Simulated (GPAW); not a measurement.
# LiF (Griceite): what the settings do to the optical spectrum

Aim: to see which settings the spectrum of LiF (Griceite) depends on, and what each costs.

Main program and level: GPAW 26.7.0; DFT, LDA, plane-wave PAW (GPAW data sets), scalar-relativistic, RPA, optical limit.

This is a report of a sequence of runs, with most program output left out.

## 1. The structure

It takes space group Fm-3m (No. 225, cubic). The conventional cell has a = 4.028 Å, b = 4.028 Å, c = 4.028 Å, α = 90.00°, β = 90.00°, γ = 90.00°. Nearest to F lie 6 Li at 2.01 Å. Li has 6 F at 2.01 Å nearest. Farther neighbours and most contacts between anions are not listed.

Coordinates:

```cif
data_structure
_symmetry_space_group_name_H-M 'P 1'
_symmetry_Int_Tables_number 1
_cell_length_a 2.8482
_cell_length_b 2.8482
_cell_length_c 2.8482
_cell_angle_alpha 60.000
_cell_angle_beta 60.000
_cell_angle_gamma 60.000
_cell_volume 16.34
loop_
_atom_site_label
_atom_site_type_symbol
_atom_site_fract_x
_atom_site_fract_y
_atom_site_fract_z
_atom_site_occupancy
F1 F 0.50000 0.50000 0.50000 1
Li2 Li 0.00000 0.00000 0.00000 1
```

## 2. Ground state

First the ground state: is it a metal or has it a gap?

This step: DFT, LDA, plane-wave PAW (GPAW data sets), scalar-relativistic, ground state (GPAW 26.7.0).

Input file gs.py:

```python
from ase import Atoms
from ase.dft.bandgap import bandgap
from gpaw import GPAW, PW, FermiDirac

atoms = Atoms(['F', 'Li'],
              cell=[[0.000000000000, 2.014000000000, 2.014000000000],
                    [2.014000000000, 0.000000000000, 2.014000000000],
                    [2.014000000000, 2.014000000000, 0.000000000000]],
              scaled_positions=[[0.500000000000, 0.500000000000, 0.500000000000],
                                [0.000000000000, 0.000000000000, 0.000000000000]],
              pbc=[True, True, True])
atoms.calc = GPAW(mode=PW(450), xc='LDA', kpts={'size': (10, 10, 10), 'gamma': True},
                  occupations=FermiDirac(0.05), maxiter=150, txt='gs.txt')
print('energy (eV)', atoms.get_potential_energy())
print('Fermi level (eV)', atoms.calc.get_fermi_level())
print('valence electrons', atoms.calc.get_number_of_electrons())
print('gap (eV)', bandgap(atoms.calc, output=None)[0])
print('direct gap (eV)', bandgap(atoms.calc, direct=True, output=None)[0])
atoms.calc.write('gs.gpw')
```

On the command line:

```bash
OMP_NUM_THREADS=1 python gs.py
```

Wall time 3.9 s (1 thread of Arm Neoverse V1, shared host); peak memory 0.12 GiB.

Read-outs, printed or worked out from the files:

- energy: -9.969 eV
- Fermi energy: 2.711 eV
- gap on the k-mesh: 8.781 eV
- direct gap on the mesh: 8.782 eV
- electrons: 8

There is a gap, 8.78 eV on this mesh (points off the mesh can give less), so no carriers' term is needed.

## 3. Bands for the response

The response needs many more empty bands than the density does.

This step: DFT, LDA, plane-wave PAW (GPAW data sets), scalar-relativistic, bands at fixed density (GPAW 26.7.0).

Input file nscf.py:

```python
from ase.dft.bandgap import bandgap
from gpaw import GPAW, FermiDirac

calc = GPAW('gs.gpw').fixed_density(kpts={'size': (16, 16, 16), 'gamma': True}, nbands=22, convergence={'bands': 16},
                                    occupations=FermiDirac(0.001), txt='nscf.txt')
print('gap (eV)', bandgap(calc, output=None)[0])
print('direct gap (eV)', bandgap(calc, direct=True, output=None)[0])
print('top band over the Fermi level (eV)', min(calc.get_eigenvalues(kpt=k)[15] for k in range(len(calc.get_ibz_k_points()))) - calc.get_fermi_level())
calc.write('full.gpw', mode='all')
```

On the command line:

```bash
OMP_NUM_THREADS=1 python nscf.py
```

Wall time 16 s (1 thread); peak memory 0.15 GiB.

Read-outs, printed or worked out from the files:

```
gap on the k-mesh : 8.776 eV
```

## 4. Dielectric function, RPA

Transitions between filled and empty bands, summed over the zone, give the optical response, so mesh, band count and broadening shape it.

The induced potential is part of this response.

This step: DFT, LDA, plane-wave PAW (GPAW data sets), scalar-relativistic, RPA, optical limit (GPAW 26.7.0).

Input file df.py:

```python
from gpaw.response.df import DielectricFunction

df = DielectricFunction('full.gpw', frequencies={'type': 'nonlinear', 'domega0': 0.03, 'omega2': 8},
                        ecut=80,
                        eta=0.1,
                        nbands=16,
                        txt='df.txt')
for direction in ['x']:
    df.get_dielectric_function(xc='RPA', direction=direction, filename=f'df_{direction}.csv')
```

On the command line:

```bash
OMP_NUM_THREADS=1 python df.py
```

Elapsed: 4.1 s, on 1 thread; peak memory 0.18 GiB.

Read-outs, printed or worked out from the files:

- electronic dielectric constant ε∞, mean over x, y and z (by symmetry where fewer were run): 1.986
- main peak of Im epsilon, first axis: 21.44 eV

The Im ε, E ∥ x has structure finer than the step of the table below, so its rows give means over 1 eV, whole bins alone (the curve runs from 0 to 25.0 eV). Peaks (eV: height): 10.8: 2.77, 16.7: 2.18, 19.3: 2.25, 21.5: 3.79.

Values under the direct gap are tails of Lorentzian lines. Table of Im ε, E ∥ x by photon energy; means over each step:

```tsv
photon energy (eV)	Im ε, E ∥ x
1	9.7e-4
2	0.00202
3	0.00327
4	0.00486
5	0.00711
6	0.0107
7	0.0175
8	0.0376
9	0.367
10	1.12
11	2.40
12	1.89
13	1.34
14	0.851
15	0.502
16	0.838
17	1.63
18	0.914
19	1.78
20	1.91
21	2.49
22	1.46
23	0.361
24	0.320
```

## 5. Bootstrap kernel with scissors of 1 eV

A long-range kernel whose strength is iterated with ε.

This step: DFT, LDA, plane-wave PAW (GPAW data sets), scalar-relativistic, linear-response TDDFT with the bootstrap kernel, optical limit (GPAW 26.7.0).

Edit df.py of step 4 so:

```diff
@@ -6,4 +6,5 @@
                         nbands=16,
+                        eshift=1,
                         txt='df.txt')
 for direction in ['x']:
-    df.get_dielectric_function(xc='RPA', direction=direction, filename=f'df_{direction}.csv')
+    df.get_dielectric_function(xc='Bootstrap', direction=direction, filename=f'df_{direction}.csv')
```

On the command line:

```bash
OMP_NUM_THREADS=1 python df.py
```

It took 4.1 s on 1 thread; peak memory 0.18 GiB.

Read-outs, printed or worked out from the files:

| Item | Value |
| --- | --- |
| electronic dielectric constant ε∞, mean over x, y and z (by symmetry where fewer were run) | 2.531 |
| main peak of Im epsilon, first axis | 10.13 eV |

The Im ε has structure finer than the step of the table below, so its rows give means over 1 eV, whole bins alone (the curve runs from 0 to 25.0 eV). Peaks (eV: height): base run 10.8: 2.77, 16.7: 2.18, 19.3: 2.25, 21.5: 3.79; bootstrap kernel with scissors of 1 eV 10.1: 9.18, 17.5: 3.30, 19.7: 2.69.

The runs together. Im ε against photon energy; means over each step:

```tsv
photon energy (eV)	base run	bootstrap kernel with scissors of 1 eV
1	9.7e-4	0.00206
2	0.00202	0.00434
3	0.00327	0.00709
4	0.00486	0.0108
5	0.00711	0.0162
6	0.0107	0.0252
7	0.0175	0.0429
8	0.0376	0.0887
9	0.367	0.351
10	1.12	6.66
11	2.40	5.60
12	1.89	2.15
13	1.34	1.45
14	0.851	1.10
15	0.502	0.838
16	0.838	0.852
17	1.63	2.15
18	0.914	1.55
19	1.78	1.50
20	1.91	2.05
21	2.49	1.16
22	1.46	1.01
23	0.361	0.262
24	0.320	0.168
```

ε∞ goes from 1.99 to 2.53 and the main peak, at 21.4 eV before, now lies at 10.1 eV, at about the same cost with the bands' step included (this step alone took 4.1 s, against 4.1 s). Kernel and scissors change together here, so their effects are mixed.

## 6. Local-field cutoff, 130 eV

Local fields come from the short-wavelength part of the response; the cutoff sets how many plane waves describe it.

This step: DFT, LDA, plane-wave PAW (GPAW data sets), scalar-relativistic, RPA, optical limit (GPAW 26.7.0).

Input file df.py:

```python
from gpaw.response.df import DielectricFunction

df = DielectricFunction('full.gpw', frequencies={'type': 'nonlinear', 'domega0': 0.03, 'omega2': 8},
                        ecut=130,
                        eta=0.1,
                        nbands=16,
                        txt='df.txt')
for direction in ['x']:
    df.get_dielectric_function(xc='RPA', direction=direction, filename=f'df_{direction}.csv')
```

On the command line:

```bash
OMP_NUM_THREADS=1 python df.py
```

Elapsed: 4.7 s, on 1 thread; peak memory 0.25 GiB.

Read-outs, printed or worked out from the files:

| Property | Result |
| --- | --- |
| electronic dielectric constant ε∞, mean over x, y and z (by symmetry where fewer were run) | 1.976 |
| main peak of Im epsilon, first axis | 21.47 eV |

The Im ε has structure finer than the step of the table below, so its rows give means over 1 eV, whole bins alone (the curve runs from 0 to 25.0 eV). Peaks (eV: height): base run 10.8: 2.77, 16.7: 2.18, 19.3: 2.25, 21.5: 3.79; local-field cutoff, 130 eV 10.9: 2.52, 16.7: 2.17, 19.3: 2.25, 21.5: 3.87.

The runs together. Im ε against photon energy; means over each step:

```tsv
photon energy (eV)	base run	local-field cutoff, 130 eV
1	9.7e-4	9.4e-4
2	0.00202	0.00195
3	0.00327	0.00315
4	0.00486	0.00467
5	0.00711	0.00680
6	0.0107	0.0101
7	0.0175	0.0164
8	0.0376	0.0344
9	0.367	0.316
10	1.12	0.961
11	2.40	2.24
12	1.89	1.95
13	1.34	1.44
14	0.851	0.928
15	0.502	0.532
16	0.838	0.840
17	1.63	1.64
18	0.914	0.920
19	1.78	1.78
20	1.91	1.89
21	2.49	2.44
22	1.46	1.54
23	0.361	0.359
24	0.320	0.316
```

ε∞ goes from 1.99 to 1.98 and the main peak hardly moves (21.44 to 21.47 eV), at about the same cost with the bands' step included (this step alone took 4.7 s, against 4.1 s).

## 7. Another setting tried

In this try the input is made faulty on purpose, to show what that does.

Edit df.py of step 6 so:

```diff
@@ -3,4 +3,4 @@
 df = DielectricFunction('full.gpw', frequencies={'type': 'nonlinear', 'domega0': 0.03, 'omega2': 8},
-                        ecut=130,
-                        eta=0.1,
+                        ecut=80,
+                        eta=0.005,
                         nbands=16,
```

On the command line:

```bash
OMP_NUM_THREADS=1 python df.py
```

Run time: 4 s. Hardware: 1 thread; peak memory 0.18 GiB.

The run finished. A setting was moved off its sound value on purpose, so it serves as a test and not as the result.

The fault put into the input: a broadening far under the mesh's level spacing.

The base run's input doesn't have this fault.

ε∞ stays at 1.99, at about the same cost with the bands' step included (this step alone took 4 s, against 4.1 s). The lines are 0.005 eV wide here and 0.1 eV there, which moves peaks by itself.

The Im ε has structure finer than the step of the table below, so its rows give means over 1 eV, whole bins alone (the curve runs from 0 to 25.0 eV). Peaks (eV: height): sound run 10.8: 2.77, 16.7: 2.18, 19.3: 2.25, 21.5: 3.79; this run 10.5: 3.05, 10.8: 3.92, 11.4: 4.23, 11.7: 2.93, 16.7: 2.99, 19.3: 2.47, 21.5: 5.43.

The runs together. The Im ε by photon energy; means over each step:

```tsv
photon energy (eV)	sound run	this run
1	9.7e-4	4.9e-5
2	0.00202	1.0e-4
3	0.00327	1.6e-4
4	0.00486	2.4e-4
5	0.00711	3.6e-4
6	0.0107	5.3e-4
7	0.0175	8.7e-4
8	0.0376	0.00189
9	0.367	0.315
10	1.12	1.10
11	2.40	2.61
12	1.89	1.91
13	1.34	1.38
14	0.851	0.819
15	0.502	0.422
16	0.838	0.769
17	1.63	1.79
18	0.914	0.827
19	1.78	1.84
20	1.91	1.91
21	2.49	2.69
22	1.46	1.45
23	0.361	0.297
24	0.320	0.297
```

## 8. Broadening, 0.3 eV

The broadening is typed; it stands in for lifetimes and for the finite mesh, and it sets peak heights.

Edit df.py of step 7 so:

```diff
@@ -4,3 +4,3 @@
                         ecut=80,
-                        eta=0.005,
+                        eta=0.3,
                         nbands=16,
```

On the command line:

```bash
OMP_NUM_THREADS=1 python df.py
```

It took 4 s on 1 thread; peak memory 0.18 GiB.

Read-outs, printed or worked out from the files:

* electronic dielectric constant ε∞, mean over x, y and z (by symmetry where fewer were run): 1.986
* main peak of Im epsilon, first axis: 21.39 eV

The Im ε has structure finer than the step of the table below, so its rows give means over 1 eV, whole bins alone (the curve runs from 0 to 25.0 eV). Peaks (eV: height): base run 10.8: 2.77, 16.7: 2.18, 19.3: 2.25, 21.5: 3.79; broadening, 0.3 eV 11.0: 2.18, 16.9: 1.62, 21.3: 2.62.

The runs together. Im ε against photon energy; means over each step:

```tsv
photon energy (eV)	base run	broadening, 0.3 eV
1	9.7e-4	0.00291
2	0.00202	0.00607
3	0.00327	0.00979
4	0.00486	0.0146
5	0.00711	0.0213
6	0.0107	0.0319
7	0.0175	0.0520
8	0.0376	0.109
9	0.367	0.438
10	1.12	1.15
11	2.40	2.08
12	1.89	1.80
13	1.34	1.31
14	0.851	0.887
15	0.502	0.626
16	0.838	0.915
17	1.63	1.43
18	0.914	1.05
19	1.78	1.67
20	1.91	1.86
21	2.49	2.21
22	1.46	1.43
23	0.361	0.483
24	0.320	0.367
```

ε∞ stays at 1.99 and the main peak stays at 21.4 eV, at about the same cost with the bands' step included (this step alone took 4 s, against 4.1 s).

## 9. Runs side by side

Missteps, static runs and runs along another axis are left out of this table.

Times include the step that made the bands; memory is that of the last step alone.

Times are for 1 thread of Arm Neoverse V1, shared host. Results by setting:

```tsv
no.	run	electronic dielectric constant ε∞, mean over x, y and z (by symmetry where fewer were run)	main peak of Im epsilon, first axis (eV)	time	memory (GiB)
1	dielectric function, RPA	1.986	21.44	20 s	0.18
2	bootstrap kernel with scissors of 1 eV	2.531	10.13	20 s	0.18
3	local-field cutoff, 130 eV	1.976	21.47	21 s	0.25
4	broadening, 0.3 eV	1.986	21.39	20 s	0.18
```

## 10. Results

```yaml
electronic_dielectric_constant_eps_infinity_mean_over_x_y_and_z_by_symmetry_where_fewer_were_run_rpa: 1.99
main_peak_of_im_epsilon_first_axis: 21.4 eV
```

What this shows: ε∞, missteps apart, moves most in “bootstrap kernel with scissors of 1 eV” (+27 %). It changes by under 1 % in “local-field cutoff, 130 eV” and “broadening, 0.3 eV”. On the mesh the gap is 8.78 eV and the least direct gap 8.78 eV. Across the runs of step 9 the electronic dielectric constant ε∞, mean over x, y and z (by symmetry where fewer were run) runs from 1.98 (local-field cutoff, 130 eV) to 2.53 (bootstrap kernel with scissors of 1 eV). In the base spectrum excitons and phonon-assisted transitions are missing; LDA gaps are as a rule too small, which pulls the onset down and ε∞ up. Long-range and bootstrap kernels model the attraction of electron and hole only roughly. The sum runs over mesh points, so small or evenly spaced maxima can still be ripples of the mesh. In this version of GPAW the matrix elements of the optical limit are incomplete, which can lower ε − 1 by up to a tenth where first-row anions or d states rule, and shift it by more in d metals.

[Machine, clock and banner lines and Python warnings are left out of the logs.]

[Logs are printed without paths, hosts, clocks, repeated set-up lines and the standing remarks that a program may print on its own settings, such as how far it seeks lower states.]

[Hosts, paths, dates, database ids (printed as entryN), source tags and the programs' standing remarks are cut or masked in the printed files.]
